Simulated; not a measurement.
# Charge state −1 of Zr_Be in BeH2 (Ibam)

One charge state (−1) of a substitutional impurity in BeH2 (Ibam), run in a cell of 72 host atoms with 1 Be taken out and 1 Zr put in.

Method: plane-wave PAW DFT, PBEsol; relaxation and single points of a defect supercell at fixed charge in a uniform background.

### Step 1. The starting structure

The cell holds 72 atoms: 23 Be, 1 Zr and 48 H. Cell: a = 11.555 Å, b = 8.530 Å, c = 9.625 Å, α = 78.8°, β = 46.4°, γ = 54.8°. It derives from BeH2 (space group Ibam). Nearest the centre at fractional (0.125, 0.625, 0.875): Zr5 at 0.00 Å, H37 at 1.44 Å, H65 at 1.44 Å, H33 at 1.44 Å, H28 at 1.44 Å, Be10 at 2.44 Å, Be21 at 2.44 Å, Be20 at 2.44 Å. The cell carries charge −1.

The host's dielectric constants go in as inputs: (3.63, 3.74, 3.59) for the electrons alone, (4.37, 5.16, 5.26) with the ions, computed on the host (DFPT, PBEsol).

The cell's shortest repeat is 8.0 Å.

The total moment is held at 1 μB.

### Step 2. Geometry, PBEsol

Each atom starts 0.08 Å or so off its site in a random direction: a symmetric start keeps its symmetry, and would miss off-centre moves and Jahn–Teller distortions. Forces are taken at the zone centre alone. The cell holds 1 electron more than the neutral one, with a uniform background that keeps it neutral on the whole. The electron count is odd, so at least one spin is unpaired; this run locks the moment at 1 μB.

qm1_M1.relax/input.yaml reads:

```yaml
crystal:
  lattice:
    - [0.0, 8.75735956, 7.53777216]
    - [3.99332615, 0.0, 7.53777216]
    - [3.99332615, 8.75735956, 0.0]
  atoms:
    - { symbol: Be, position: [0.125, 0.625, 0.375] }
    - { symbol: Be, position: [0.375, 0.875, 0.625] }
    - { symbol: Be, position: [0.625, 0.125, 0.875] }
    - { symbol: Be, position: [0.875, 0.375, 0.125] }
    - { symbol: Zr, position: [0.125, 0.625, 0.875] }
    - { symbol: Be, position: [0.375, 0.875, 0.125] }
    - { symbol: Be, position: [0.625, 0.125, 0.375] }
    - { symbol: Be, position: [0.875, 0.375, 0.625] }
    - { symbol: Be, position: [0.02468412, 0.47531588, 0.64340938] }
    - { symbol: Be, position: [0.27468412, 0.72531588, 0.89340938] }
    - { symbol: Be, position: [0.52468412, 0.97531588, 0.14340938] }
    - { symbol: Be, position: [0.77468412, 0.22531588, 0.39340938] }
    - { symbol: Be, position: [0.14340938, 0.35659062, 0.02468412] }
    - { symbol: Be, position: [0.39340938, 0.60659062, 0.27468412] }
    - { symbol: Be, position: [0.64340938, 0.85659062, 0.52468412] }
    - { symbol: Be, position: [0.89340938, 0.10659062, 0.77468412] }
    - { symbol: Be, position: [0.10659062, 0.89340938, 0.22531588] }
    - { symbol: Be, position: [0.35659062, 0.14340938, 0.47531588] }
    - { symbol: Be, position: [0.60659062, 0.39340938, 0.72531588] }
    - { symbol: Be, position: [0.85659062, 0.64340938, 0.97531588] }
    - { symbol: Be, position: [0.22531588, 0.77468412, 0.60659062] }
    - { symbol: Be, position: [0.47531588, 0.02468412, 0.85659062] }
    - { symbol: Be, position: [0.72531588, 0.27468412, 0.10659062] }
    - { symbol: Be, position: [0.97531588, 0.52468412, 0.35659062] }
    - { symbol: H, position: [0.16190418, 0.99209117, 0.24854513] }
    - { symbol: H, position: [0.41190418, 0.24209117, 0.49854513] }
    - { symbol: H, position: [0.66190418, 0.49209117, 0.74854513] }
    - { symbol: H, position: [0.91190418, 0.74209117, 0.99854513] }
    - { symbol: H, position: [0.00790883, 0.83809582, 0.40254049] }
    - { symbol: H, position: [0.25790883, 0.08809582, 0.65254049] }
    - { symbol: H, position: [0.50790883, 0.33809582, 0.90254049] }
    - { symbol: H, position: [0.75790883, 0.58809582, 0.15254049] }
    - { symbol: H, position: [0.24854513, 0.59745951, 0.66190418] }
    - { symbol: H, position: [0.49854513, 0.84745951, 0.91190418] }
    - { symbol: H, position: [0.74854513, 0.09745951, 0.16190418] }
    - { symbol: H, position: [0.99854513, 0.34745951, 0.41190418] }
    - { symbol: H, position: [0.09745951, 0.74854513, 0.99209117] }
    - { symbol: H, position: [0.34745951, 0.99854513, 0.24209117] }
    - { symbol: H, position: [0.59745951, 0.24854513, 0.49209117] }
    - { symbol: H, position: [0.84745951, 0.49854513, 0.74209117] }
    - { symbol: H, position: [0.21958051, 0.78041949, 0.46069034] }
    - { symbol: H, position: [0.46958051, 0.03041949, 0.71069034] }
    - { symbol: H, position: [0.71958051, 0.28041949, 0.96069034] }
    - { symbol: H, position: [0.96958051, 0.53041949, 0.21069034] }
    - { symbol: H, position: [0.21069034, 0.28930966, 0.46958051] }
    - { symbol: H, position: [0.46069034, 0.53930966, 0.71958051] }
    - { symbol: H, position: [0.71069034, 0.78930966, 0.96958051] }
    - { symbol: H, position: [0.96069034, 0.03930966, 0.21958051] }
    - { symbol: H, position: [0.03041949, 0.46958051, 0.78930966] }
    - { symbol: H, position: [0.28041949, 0.71958051, 0.03930966] }
    - { symbol: H, position: [0.53041949, 0.96958051, 0.28930966] }
    - { symbol: H, position: [0.78041949, 0.21958051, 0.53930966] }
    - { symbol: H, position: [0.03930966, 0.96069034, 0.78041949] }
    - { symbol: H, position: [0.28930966, 0.21069034, 0.03041949] }
    - { symbol: H, position: [0.53930966, 0.46069034, 0.28041949] }
    - { symbol: H, position: [0.78930966, 0.71069034, 0.53041949] }
    - { symbol: H, position: [0.15254049, 0.50145487, 0.25790883] }
    - { symbol: H, position: [0.40254049, 0.75145487, 0.50790883] }
    - { symbol: H, position: [0.65254049, 0.00145487, 0.75790883] }
    - { symbol: H, position: [0.90254049, 0.25145487, 0.00790883] }
    - { symbol: H, position: [0.00145487, 0.65254049, 0.58809582] }
    - { symbol: H, position: [0.25145487, 0.90254049, 0.83809582] }
    - { symbol: H, position: [0.50145487, 0.15254049, 0.08809582] }
    - { symbol: H, position: [0.75145487, 0.40254049, 0.33809582] }
    - { symbol: H, position: [0.24209117, 0.41190418, 0.84745951] }
    - { symbol: H, position: [0.49209117, 0.66190418, 0.09745951] }
    - { symbol: H, position: [0.74209117, 0.91190418, 0.34745951] }
    - { symbol: H, position: [0.99209117, 0.16190418, 0.59745951] }
    - { symbol: H, position: [0.08809582, 0.25790883, 0.00145487] }
    - { symbol: H, position: [0.33809582, 0.50790883, 0.25145487] }
    - { symbol: H, position: [0.58809582, 0.75790883, 0.50145487] }
    - { symbol: H, position: [0.83809582, 0.00790883, 0.75145487] }
  host:
    repeats: [1, 1, 1]
    atoms:
      - { symbol: Be, position: [0.125, 0.625, 0.375] }
      - { symbol: Be, position: [0.375, 0.875, 0.625] }
      # ... 70 more atoms of the perfect host
total_charge: -1
basis:
  ecutwfc: 420
  xc_grid: 2
hamiltonian:
  xc: pbesol
kpoints:
  mp_grid: { grid: [1, 1, 1] }
magnetization:
  spin_polarized: true
  initial_magnetization: 1
  spin_locking: { lock_magnetization: hard }
scf:
  occupations: { method: fixed }
  max_iter: 80
output:
  forces: true
  charged_corrections:
    epsilon: [3.63, 3.74, 3.59]
    static_epsilon: [4.37, 5.16, 5.26]
    defect_position: [0.125, 0.625, 0.875]
relax:
  f_tol: 0.02
  max_steps: 80
  random_displacement: { amplitude: 0.08, seed: 4187 }
checkpoint:
  write: "../qm1_M1.relax.run"
  compress: false
  write_wavefunctions: true
  write_every: 100000
```

Started as:

```
$ dft run input.yaml --threads 2 --pin off --max-ram 3768MiB --backend cpu --events-out ev --progress --plain --runs-dir out
```

Numbers of over 12 decimals in the logs are rounded to 6 here.

Output:

```text
[... repeated set-up lines and file paths are left out, and long positions are rounded to six places ...]
Engine: dft, aarch64-unknown-linux-gnu
Pseudopotentials: kind: paw
Pseudopotential: Be, paw, valence charge 2, recommended cutoff 420 eV (normal), Be.paw
Pseudopotential: Zr, paw, valence charge 12, recommended cutoff 420 eV (normal), Zr.paw
Pseudopotential: H, paw, valence charge 1, recommended cutoff 420 eV (normal), H.paw
Functional definition: PBEsol
  exchange = pbesol_x
  correlation = pbesol_c
Crystal: 72 atoms, lattice volume = 527.207 Å³
Basis set: ecut = 420 eV, 10305 PW (Γ), exchange–correlation on 160×120×144 points (8 copies of the dense FFT grid, shifted against one another)
Bands: 126, of which v1, the nominal top of the filled ones, is band 54 counted from 1 (53 counted from 0)
Symmetry: 1 space group operations
k-points: 1
Non-local potential: Be, projectors of the file, l = 0: 2, l = 1: 2, l = 2: 1
Non-local potential: Zr, projectors of the file, l = 0: 3, l = 1: 2, l = 2: 2, l = 3: 2
Non-local potential: H, projectors of the file, l = 0: 2, l = 1: 1
PAW form: soft (Blöchl's): semilocal exchange-correlation on the pseudo side does not see the compensation charge
PAW frozen core: Be, regenerated for the run's functional, and the local potential with it (the file was generated under x = pbe(κ = 0.804, μ = 0.219515), c = pbe(β = 0.066725))
PAW frozen core: Zr, regenerated for the run's functional, and the local potential with it (the file was generated under x = pbe(κ = 0.804, μ = 0.219515), c = pbe(β = 0.066725))
PAW one-centre angular grid: Be, 110 points (default); XC on 64 Gauss nodes
PAW one-centre angular grid: Zr, 590 points (default); XC on 64 Gauss nodes
PAW one-centre angular grid: H, 110 points (default); XC on 64 Gauss nodes
Initial density: superposition of atomic densities (chi_scale 0.1, normalization cell, long waves kept (reshape's long-wave potential 0.08 eV rms))
Starting moments: Σ|m| = 1 μB on 72 of 72 sites
Initial wavefunctions: pseudopotential atomic-orbital guess
Functional: x = pbesol(κ = 0.804, μ = 0.123457), c = pbesol(β = 0.046)
SCF iter   1: F=—  HF=-6960.044214 eV  |F-HF|=—  |Δ(HF+E_count)|=         —  Δρ=4.59e-2 (↑4.55e-2 ↓4.59e-2)  dr2=4.23e1  dr2_m=1.30e-1  M=1.000 μB ∫|m|=1.017 μB  β_m=0.30  ethr=3.10e-3  ⟨swp⟩=6.0  Hψ=892  notcnv=0  defer=140
preconditioner: auto → Resta (q_TF=auto, 2.092 Å⁻¹)  ε∞=2.7  [insulator: Δε(μ)=0.813 eV  Ē_g=12.448 eV  n_scr=78 (ndim 8)  ℏωp=16.1 eV  f_vac=0.000  ε∞_Penn≈2.7]
spin=Collinear: Resta preconditioning applied to the charge; magnetization (m = ρ↑ − ρ↓) channel mixes plain (no charge-response kernel on spin).
SCF iter   2: F=—  HF=-6952.319548 eV  |F-HF|=—  |Δ(HF+E_count)|=    7.72e0  Δρ=3.19e-2 (↑3.11e-2 ↓3.19e-2)  dr2=1.96e1  dr2_m=4.32e-2  M=1.000 μB ∫|m|=1.017 μB  β_m=0.62  ethr=3.10e-3  ⟨swp⟩=3.0  Hψ=378  notcnv=0  defer=138
SCF iter   3: F=—  HF=-6945.727193 eV  |F-HF|=—  |Δ(HF+E_count)|=    6.59e0  Δρ=4.98e-3 (↑4.98e-3 ↓4.03e-3)  dr2=9.01e-1  dr2_m=6.09e-3  M=1.000 μB ∫|m|=1.073 μB  β_m=0.57  ethr=3.10e-3  ⟨swp⟩=2.0  Hψ=382  notcnv=0  defer=136
SCF iter   4: F=—  HF=-6945.598457 eV  |F-HF|=—  |Δ(HF+E_count)|=   1.29e-1  Δρ=1.91e-3 (↑1.91e-3 ↓1.81e-3)  dr2=9.64e-2  dr2_m=2.27e-4  M=1.000 μB ∫|m|=1.084 μB  β_m=0.78  ethr=8.42e-4  ⟨swp⟩=3.0  Hψ=237  notcnv=0  defer=140
SCF iter   5: F=—  HF=-6945.621301 eV  |F-HF|=—  |Δ(HF+E_count)|=   2.28e-2  Δρ=8.18e-4 (↑8.18e-4 ↓6.24e-4)  dr2=4.20e-2  dr2_m=2.40e-4  M=1.000 μB ∫|m|=1.095 μB  β_m=0.69  ethr=9.01e-5  ⟨swp⟩=3.0  Hψ=372  notcnv=0  defer=141
SCF iter   6: F=—  HF=-6945.617224 eV  |F-HF|=—  |Δ(HF+E_count)|=   4.08e-3  Δρ=4.07e-4 (↑4.07e-4 ↓3.06e-4)  dr2=1.03e-2  dr2_m=6.08e-5  M=1.000 μB ∫|m|=1.096 μB  β_m=0.85  ethr=3.92e-5  ⟨swp⟩=2.5  Hψ=124  notcnv=0  defer=141
SCF iter   7: F=—  HF=-6945.616214 eV  |F-HF|=—  |Δ(HF+E_count)|=   1.01e-3  Δρ=7.38e-5 (↑7.38e-5 ↓5.76e-5)  dr2=3.26e-4  dr2_m=2.91e-6  M=1.000 μB ∫|m|=1.097 μB  β_m=0.92  ethr=9.62e-6  ⟨swp⟩=3.0  Hψ=147  notcnv=0  defer=141
SCF iter   8: F=—  HF=-6945.616309 eV  |F-HF|=—  |Δ(HF+E_count)|=   9.51e-5  Δρ=1.34e-5 (↑1.27e-5 ↓1.34e-5)  dr2=9.50e-6  dr2_m=1.32e-7  M=1.000 μB ∫|m|=1.097 μB  β_m=0.83  ethr=9.35e-9  ⟨swp⟩=3.0  Hψ=817  notcnv=0
SCF iter   9: F=—  HF=-6945.616308 eV  |F-HF|=—  |Δ(HF+E_count)|=   6.20e-7  Δρ=4.49e-6 (↑4.32e-6 ↓4.49e-6)  dr2=7.09e-7  dr2_m=3.42e-8  M=1.000 μB ∫|m|=1.098 μB  β_m=0.78  ethr=8.88e-9  ⟨swp⟩=4.0  Hψ=475  notcnv=0
SCF iter  10: F=-6945.616308 eV  HF=-6945.616308 eV  |F-HF|=6.75e-9  |Δ(HF+E_count)|=   5.06e-9  Δρ=1.54e-6 (↑1.19e-6 ↓1.54e-6)  dr2=3.30e-8  dr2_m=5.34e-9  M=1.000 μB ∫|m|=1.098 μB  ethr=6.62e-10  ⟨swp⟩=3.0  Hψ=370  notcnv=0
SCF 1 converged in 10 iterations: F = -6945.616308 eV  dr2 = 3.30e-8
  greatest PAW one-centre occupation: 0.998 electrons in one spin orbital (limit 2), on the Zr atom at site 4 (counted from 0), in its partial waves of l = 0
relax step   1: F+E_penalty+E_count = -6945.61630830 eV  Δ(F+E_penalty+E_count) = +0.000e0 eV  max|allowed force component| = 7.311e0 eV/Å  Δτ_max = 0.0000 Å  (10 SCF iters, dr2 threshold 1.00e-5 eV, accepted)
[... the SCF cycles and remarks between the steps are left out from here to the last step ...]
relax step   2: F+E_penalty+E_count = -6951.16671086 eV  Δ(F+E_penalty+E_count) = -5.550e0 eV  max|allowed force component| = 2.629e0 eV/Å  Δτ_max = 0.1940 Å  (7 SCF iters, dr2 threshold 1.00e-4 eV, accepted)
relax step   3: F+E_penalty+E_count = -6953.72741493 eV  Δ(F+E_penalty+E_count) = -2.561e0 eV  max|allowed force component| = 5.065e-1 eV/Å  Δτ_max = 0.1949 Å  (7 SCF iters, dr2 threshold 1.00e-4 eV, accepted)
relax step   4: F+E_penalty+E_count = -6954.18838493 eV  Δ(F+E_penalty+E_count) = -4.610e-1 eV  max|allowed force component| = 1.165e-1 eV/Å  Δτ_max = 0.2000 Å  (7 SCF iters, dr2 threshold 1.60e-5 eV, accepted)
relax step   5: F+E_penalty+E_count = -6954.23607317 eV  Δ(F+E_penalty+E_count) = -4.769e-2 eV  max|allowed force component| = 1.233e-1 eV/Å  Δτ_max = 0.1047 Å  (8 SCF iters, dr2 threshold 8.48e-7 eV, accepted)
relax step   6: F+E_penalty+E_count = -6954.24319679 eV  Δ(F+E_penalty+E_count) = -7.124e-3 eV  max|allowed force component| = 1.393e-2 eV/Å  Δτ_max = 0.0345 Å  (7 SCF iters, dr2 threshold 9.50e-7 eV, accepted)
iter 1 solved again at ethr=5.09e-12 eV; its pass at ethr=3.10e-3 eV (dr2=5.45e-9 eV) is discarded
SCF iter   1: F=—  HF=-6954.243197 eV  |F-HF|=—  |Δ(HF+E_count)|=         —  Δρ=4.03e-7 (↑4.03e-7 ↓3.96e-7)  dr2=5.50e-9  dr2_m=2.28e-10  M=1.000 μB ∫|m|=1.141 μB  β_m=0.30  ethr=5.09e-12  ⟨swp⟩=1.0  Hψ=610  notcnv=0  defer=135
SCF iter   2: F=-6954.243197 eV  HF=-6954.243197 eV  |F-HF|=5.95e-10  |Δ(HF+E_count)|=  1.73e-10  Δρ=2.87e-7 (↑2.87e-7 ↓2.78e-7)  dr2=1.83e-9  dr2_m=1.45e-10  M=1.000 μB ∫|m|=1.141 μB  ethr=5.09e-12  ⟨swp⟩=2.0  Hψ=365  notcnv=0
SCF 7 converged in 2 iterations: F = -6954.243197 eV  dr2 = 1.83e-9
relax step   7: F+E_penalty+E_count = -6954.24319680 eV  Δ(F+E_penalty+E_count) = -2.141e-9 eV  max|allowed force component| = 1.394e-2 eV/Å  Δτ_max = 0.0000 Å  (2 SCF iters, accepted)
NSCF: frozen V_eff on 1 k-points
the band table was solved once a step of the walk had ended and its energy, with any forces and stress, was formed, with the checks that follow a solve (1677 applications of the Hamiltonian). They found nothing against the state; [...]
SCF converged after 2 iterations
Magnetization: 1.0000 μB (54.0000 up, 53.0000 down)
Absolute magnetization: 1.1435 μB (∫|ρ↑−ρ↓|, with the PAW one-centre terms)
Spin contamination: 0.0043 ħ² per cell (⟨S²⟩ above its minimum at these occupations)
Per-site moments (μB) at R_I (Å): [(0.000633, 0.588857), (0.00124786, 0.592187), (0.000636247, 0.588958), [... 69 left out ...]
Free energy (F): -6954.243197 eV
Harris-Foulkes:  -6954.243197 eV  (|F-HF|=5.95e-10)
Internal energy: -6954.243197 eV  (E = F + TS)
E sigma→0 (E₀):  -6954.243197 eV
Fermi energy:    3.529359 (↑ 3.529359, ↓ 3.186288) eV
--- Per-component energies (eV) ---
  E_band       = -495.863793
  E_kinetic    = 1471.778328
  E_local      = -2283.741183  (includes V_loc(G=0)·N_el)
  E_nonlocal   = 264.276499
  E_hartree    = 709.514281
  E_xc         = -1036.050142
  E_vxc        = -1221.525286  (∫ρ·V_xc dr)
  E_paw        = -4242.271754  (= ΣΔE_a)
  E_vpaw       = -145.619066  (= ΣTr[D̂ρ^β])
  E_aug_tail   = -0.061589  (compensation charges beyond the density's cutoff)
  E_ewald      = -1838.072578
  E_core_change = 0.384941  (= ΣΔE_core)
  E_smearing   = -0.000000  (= −TS)
  E_closure    = -0.000000  (closes the sum)
  E_deformation_potential = -9.806241  (in the stress; not in F)
  Σ components = -6954.243197   (vs F -6954.243197, Δ=0.00e0)
--- Forces (eV/Å), atoms counted from 1 ---
  atom   1  Be     0.00397674     0.00242426    -0.00776891
  atom   2  Be     0.00468210     0.00219304    -0.00751944
  [... 2 atoms left out ...]
  atom   5  Zr     0.00801442    -0.00681858    -0.00513671
  [... 4 atoms left out ...]
  atom  10  Be    -0.00355753    -0.00635315    -0.00353085
  [... 2 atoms left out ...]
  atom  13  Be     0.00207240    -0.00220661     0.00174509
  [... 6 atoms left out ...]
  atom  20  Be     0.00041120     0.00064069     0.00839050
  atom  21  Be     0.00159747     0.00377490    -0.00149584
  [... 6 atoms left out ...]
  atom  28  H      0.00398697    -0.00279921    -0.00429861
  [... 4 atoms left out ...]
  atom  33  H     -0.00710725    -0.00572023     0.00231951
  [... 3 atoms left out ...]
  atom  37  H      0.00656207     0.00419388     0.00582877
  [... 15 atoms left out ...]
  atom  53  H     -0.00284045    -0.00348369    -0.00425710
  [... 11 atoms left out ...]
  atom  65  H     -0.01281803     0.00850754     0.00036618
  [... 7 atoms left out ...]
  max |Σ_I F_I| component: 1.75e-5 eV/Å
--- Charged-cell corrections in eV (Makov–Payne, q = -1.000 e, ε = [4.370, 5.160, 5.260]) ---
  F (periodic)     = -6954.243197  (uncorrected; the corrections below are reported, never added to it)
  E_corr1          = +0.519439  (monopole, q²α_M/2ε̄L, of the cell on which ε is isotropic)
  F Makov-Payne    = -6953.723758  (F + E_corr1; no measured alignment; for a localised charge, not one spread in a band: unchecked)
  no potential alignment in this run, which stands beside a crystal: run the host's input off dft write-host-input, and read the two finished runs by dft place-levels (neither reads a slab, a wire or a sheet, whose cell leaves a vacuum)
--- Band table (eV) ---
  k-point 0 ↑: bands = ["-45.2063", "-23.5831", "-23.4482", "-23.2733", [... 118 left out ...] "12.7917", "12.9475", "13.0133", "13.2985"]
  k-point 0 ↓: bands = ["-44.9184", "-23.1095", "-23.0930", "-23.0660", [... 118 left out ...] "12.8338", "12.9786", "13.0452", "13.3515"]
--- Relaxed structure (7 steps of the walk, 7 accepted, 0 SCFs on fresh bases) ---
  F+E_penalty+E_count = -6954.24319680 eV   max|allowed force component| = 1.394e-2 eV/Å
  atoms:
    - { symbol: Be, position: [0.126548, 0.625505, 0.373708] }
    - { symbol: Be, position: [0.381647, 0.880580, 0.618570] }
    [... 2 atoms left out ...]
    - { symbol: Zr, position: [0.124325, 0.625808, 0.874880] }
    [... 4 atoms left out ...]
    - { symbol: Be, position: [0.272452, 0.750381, 0.895930] }
    [... 2 atoms left out ...]
    - { symbol: Be, position: [0.146699, 0.331454, 0.020996] }
    [... 6 atoms left out ...]
    - { symbol: Be, position: [0.830322, 0.647544, 1.002332] }
    - { symbol: Be, position: [0.252256, 0.770200, 0.580429] }
    [... 6 atoms left out ...]
    - { symbol: H, position: [0.835528, 0.789255, 1.050241] }
    [... 4 atoms left out ...]
    - { symbol: H, position: [0.300967, 0.575122, 0.585886] }
    [... 3 atoms left out ...]
    - { symbol: H, position: [0.077346, 0.799663, 1.036407] }
    [... 15 atoms left out ...]
    - { symbol: H, position: [0.046135, 0.923357, 0.780914] }
    [... 11 atoms left out ...]
    - { symbol: H, position: [0.285402, 0.336928, 0.825077] }
    [... 7 atoms left out ...]
```

The job ended after 46 s (2 threads of Arm Neoverse V2, shared host; peak memory 0.85 GiB; 90 s of CPU time).

Step by step:

```
step  energy less that of the first step (eV)  largest force component (eV/Å)
   1                                   0.0000                          7.3106
   2                                  -5.5504                          2.6292
   3                                  -8.1111                          0.5065
   4                                  -8.5721                          0.1165
   5                                  -8.6198                          0.1233
   6                                  -8.6269                          0.0139
   7                                  -8.6269                          0.0139
```

The atoms that moved most (Å, from the sites as typed, ahead of the random displacement, the mean shift of all atoms taken out):

| atom | dx | dy | dz | length |
| --- | --- | --- | --- | --- |
| H28 | 0.397 | -0.219 | -0.224 | 0.506 |
| H33 | -0.390 | -0.209 | 0.223 | 0.496 |
| H37 | 0.383 | 0.209 | 0.230 | 0.494 |
| H65 | -0.386 | 0.181 | -0.243 | 0.491 |
| H69 | 0.023 | 0.162 | -0.286 | 0.329 |
| H62 | -0.018 | 0.158 | 0.282 | 0.324 |
| H32 | -0.005 | -0.154 | -0.284 | 0.323 |
| H58 | 0.010 | -0.150 | 0.276 | 0.314 |

The largest force component ends at 0.0139 eV/Å, within the tolerance of 0.02 eV/Å. The energy fell by 8.63 eV, counted from the randomly displaced start.

Neighbours of Zr5 at the end:

| atom | distance (Å) |
| --- | --- |
| H65 | 1.925 |
| H33 | 1.926 |
| H28 | 1.926 |
| H37 | 1.927 |
| H49 | 2.375 |
| H53 | 2.381 |
| H44 | 2.394 |
| H46 | 2.406 |

(Continued in part 2 of 2.)

[Logs are printed without paths, hosts, clocks, repeated set-up lines and the standing remarks that a program may print on its own settings, such as how far it seeks lower states.]

[Hosts, paths, dates, database ids (printed as entryN), source tags and the programs' standing remarks are cut or masked in the printed files.]

[A defect's name tells the site on which it was built; relaxed atoms can leave that site.]

[For some hosts the program warned that the k-mesh of the response run may be too coarse for force constants and the static dielectric constant; such warnings are not shown here.]
